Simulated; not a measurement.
# Sr2MgMoO6 (I4/m):Ga_Mg, thermodynamic levels from a 40-atom cell, part 2 of 2

Charge states of Ga_Mg in Sr2MgMoO6 (I4/m), set against the band edges. Model: a cell of 40 host atoms with 1 Mg taken out and 1 Ga put in.

Place-levels on LDA runs: charge-transition levels and formation energies with image-charge correction and potential alignment at the atomic sites; PAW set soft_1.

So far. Step 4 (place-levels, LDA, cutoff 200): Under LDA the gap is 2.09 eV, (+1/0) 1.98 eV; the stage before (LDA) gave a gap of 2.37 eV and levels within 0.38 eV of these. Step 5 (Placing the levels, LDA, cutoff 380): Under LDA the gap is 2.37 eV, (+1/0) 2.37 (with band filling) eV; the stage before (LDA) gave a gap of 2.09 eV and levels within 0.38 eV of these.

## Step 6: Placing the levels, LDA, cutoff 460

Input file qp1.s2/input.yaml:

```yaml
crystal:
  checkpoint: "../qp1.relax.run"
  host: checkpoint
total_charge: 1
basis:
  ecutwfc: 460
  xc_grid: 2
hamiltonian:
  xc: lda
  pseudopotentials: { kind: paw, paw: { folder: soft_1 }, xc_functional: pbe }
kpoints:
  mp_grid: { grid: [2, 2, 2], shift: [0.5, 0.5, 0.5] }
scf:
  occupations: { method: fermi_dirac, width: 0.01 }
  max_iter: 80
output:
  forces: true
  eigenvalues: true
  charged_corrections:
    epsilon: [4.87, 4.87, 4.93]
    static_epsilon: [22.91, 22.91, 19.23]
    defect_position: [0.5, 0.5, 0.5]
checkpoint:
  write: "../qp1.s2.run"
  compress: false
  write_wavefunctions: false
  write_every: 100000
```

It took 29 s on 4 threads of Arm Neoverse V2, shared host; peak memory 2.1 GiB; 1.9 min of CPU time.

Input file levels.s2.yaml:

```yaml
host:
  run: host.s2.run
  levels_from: { run: edges.s2.run }
states: [q0_M1.s2.run, qp1.s2.run]
geometry_from:
  q0_M1.s2.run: q0_M1.relax_smeared.run
  qp1.s2.run: qp1.relax.run
  host.s2.run: host.relax.run
```

Started as:

```bash
dft place-levels levels.s2.yaml -- --threads 4 --pin off --max-ram 15073MiB
```

Numbers of over 12 decimals in the logs are rounded to 6 here.

The log of the run:

```text
[...]
[... the lines on each state left out ...]
```

The job ended after 0.13 s (4 threads).

Under LDA the gap is 2.37 eV, (+1/0) 2.37 (with band filling) eV; the stage before (LDA) gave a gap of 2.37 eV and levels within 0.00 eV of these.

## Step 7: place-levels, LDA, cutoff 520

qp1.s3/input.yaml, as its differences from qp1.s2/input.yaml of step 6:

```diff
@@ -5,3 +5,3 @@
 basis:
-  ecutwfc: 460
+  ecutwfc: 520
   xc_grid: 2
@@ -23,3 +23,3 @@
 checkpoint:
-  write: "../qp1.s2.run"
+  write: "../qp1.s3.run"
   compress: false
```

Wall time 34 s (4 threads); peak memory 2.4 GiB.

Input file levels.s3.yaml:

```yaml
host:
  run: host.s3.run
  levels_from: { run: edges.s3.run }
states: [q0_M1.s3.run, qp1.s3.run]
geometry_from:
  q0_M1.s3.run: q0_M1.relax_smeared.run
  qp1.s3.run: qp1.relax.run
  host.s3.run: host.relax.run
```

Started as:

```bash
dft place-levels levels.s3.yaml -- --threads 4 --pin off --max-ram 15073MiB
```

The log of the run:

```text
[...]
[... the lines on each state left out ...]
```

It took 0.13 s on 4 threads.

Under LDA the gap is 2.37 eV, (+1/0) 2.37 (with band filling) eV; the stage before (LDA) gave a gap of 2.37 eV and levels within 0.00 eV of these.

## Step 8: Placing the levels, LDA, cutoff 700

qp1.s4/input.yaml, as its differences from qp1.s3/input.yaml of step 7:

```diff
@@ -5,3 +5,3 @@
 basis:
-  ecutwfc: 520
+  ecutwfc: 700
   xc_grid: 2
@@ -23,3 +23,3 @@
 checkpoint:
-  write: "../qp1.s3.run"
+  write: "../qp1.s4.run"
   compress: false
```

Wall time 55 s (4 threads); peak memory 3.5 GiB; 3.6 min of CPU time.

Input file levels.s4.yaml:

```yaml
host:
  run: host.s4.run
  levels_from: { run: edges.s4.run }
states: [q0_M1.s4.run, qp1.s4.run]
geometry_from:
  q0_M1.s4.run: q0_M1.relax_smeared.run
  qp1.s4.run: qp1.relax.run
  host.s4.run: host.relax.run
```

Started as:

```bash
dft place-levels levels.s4.yaml -- --threads 4 --pin off --max-ram 15073MiB
```

The log of the run:

```text
[...]
[... the lines on each state left out ...]
```

It took 0.15 s on 4 threads.

Under LDA the gap is 2.37 eV, (+1/0) 2.37 (with band filling) eV; the stage before (LDA) gave a gap of 2.37 eV and levels within 0.00 eV of these.

## Step 9: Levels against the band edges, LDA, cutoff 800

qp1.s5/input.yaml, as its differences from qp1.s4/input.yaml of step 8:

```diff
@@ -5,3 +5,3 @@
 basis:
-  ecutwfc: 700
+  ecutwfc: 800
   xc_grid: 2
@@ -23,3 +23,3 @@
 checkpoint:
-  write: "../qp1.s4.run"
+  write: "../qp1.s5.run"
   compress: false
```

The job ended after 65 s (4 threads; peak memory 4.1 GiB).

Input file levels.s5.yaml:

```yaml
host:
  run: host.s5.run
  levels_from: { run: edges.s5.run }
states: [q0_M1.s5.run, qp1.s5.run]
geometry_from:
  q0_M1.s5.run: q0_M1.relax_smeared.run
  qp1.s5.run: qp1.relax.run
  host.s5.run: host.relax.run
```

Started as:

```bash
dft place-levels levels.s5.yaml -- --threads 4 --pin off --max-ram 15073MiB
```

The log of the run:

```text
[...]
[... the lines on each state left out ...]
```

Wall time 0.13 s (4 threads).

Under LDA the gap is 2.37 eV, (+1/0) 2.37 (with band filling) eV; the stage before (LDA) gave a gap of 2.37 eV and levels within 0.00 eV of these.

## Step 10: The ladder

Levels between neighbouring charges, in eV above each run's own valence top:

```tsv
	gap (eV)	(+1/0)	CPU time a state at this stage (restarts are quicker than cold starts)
LDA, 2×2×2 shifted mesh	2.37	2.37	4.5 min
cutoff 200 eV	2.09	1.98	93 s
cutoff 380 eV	2.37	2.37	3.5 min
cutoff 460 eV	2.37	2.37	4.7 min
cutoff 520 eV	2.37	2.37	5.2 min
cutoff 700 eV	2.37	2.37	8.8 min
cutoff 800 eV	2.37	2.37	9.9 min
```

Cost of the single points in the series (mean over the states), on Arm Neoverse V2, shared host:

```tsv
setting	threads	wall time	peak memory (GiB)	SCF cycles	plane waves
cutoff 200 eV	4	24 s	1.0	16	2995
cutoff 380 eV	4	54 s	1.9	16	7937
cutoff 460 eV	4	75 s	2.4	17	10571
cutoff 520 eV	4	80 s	2.8	16	12693
cutoff 700 eV	4	2.3 min	4.1	16	19805
cutoff 800 eV	4	2.5 min	4.8	16	24177
```

## Step 11: Outcome

```json
{
 "gap of the host": "2.37 eV (LDA)",
 "level (plus 1/0)": "2.37 eV above the valence top, at the conduction bottom (2.53 eV above the valence top without the band-filling term)",
 "lowest of the charges placed, just above the valence top (0.02 eV)": "+1",
 "lowest of the charges placed, just below the conduction bottom (0.02 eV)": "+1",
 "lowest formation energy at mid-gap of the charges run, elemental references": "1.27 eV"
}
```

What this shows: Of the charges placed (0 and +1), +1 is the lowest from 0.02 eV above the valence top to 0.02 eV below the conduction bottom, a gap of 2.37 eV. Charges above +1 and below 0 were not placed, so these runs say nothing of levels that involve them. States placed: +1 at 0 μB; 0 at 1 μB. Other spin states or structures, where not listed, weren't placed. The program finds carriers beyond a band edge of the host and adds a band-filling term at charge 0 (-0.16 eV); steps to such a charge show no bound level, and a defect level inside a band would be read the same way. Against the last setting (cutoff 800 eV) the levels differ by up to 0.38 eV at cutoff 200 eV, 0.00 eV at cutoff 380 eV, 0.00 eV at cutoff 460 eV, 0.00 eV at cutoff 520 eV, 0.00 eV at cutoff 700 eV; coarse members of the series are not the defect's levels. Ga is taken at its element; compounds, which aren't counted here, bound the chemical potentials and would shift these formation energies. The program doubts the alignment of potentials for at least one state, a sign that the cell is small. Limits: the images are only 7.7 Å apart; LDA makes the gap too small and tends to spread out bound carriers; where a gas molecule sets a chemical potential or the host's formation energy, its binding is uncorrected; force components of up to 0.25 eV/Å remain in a run at the final settings.

[Logs are printed without paths, hosts, clocks, repeated set-up lines and the standing remarks that a program may print on its own settings, such as how far it seeks lower states.]

[Hosts, paths, dates, database ids (printed as entryN), source tags and the programs' standing remarks are cut or masked in the printed files.]

[Where a table of states has a column of steps, it counts the stored structures, which are thinned; the runs took as many ionic steps or more.]

[A defect's name tells the site on which it was built; relaxed atoms can leave that site.]

[For some hosts the program warned that the k-mesh of the response run may be too coarse for force constants and the static dielectric constant; such warnings are not shown here.]
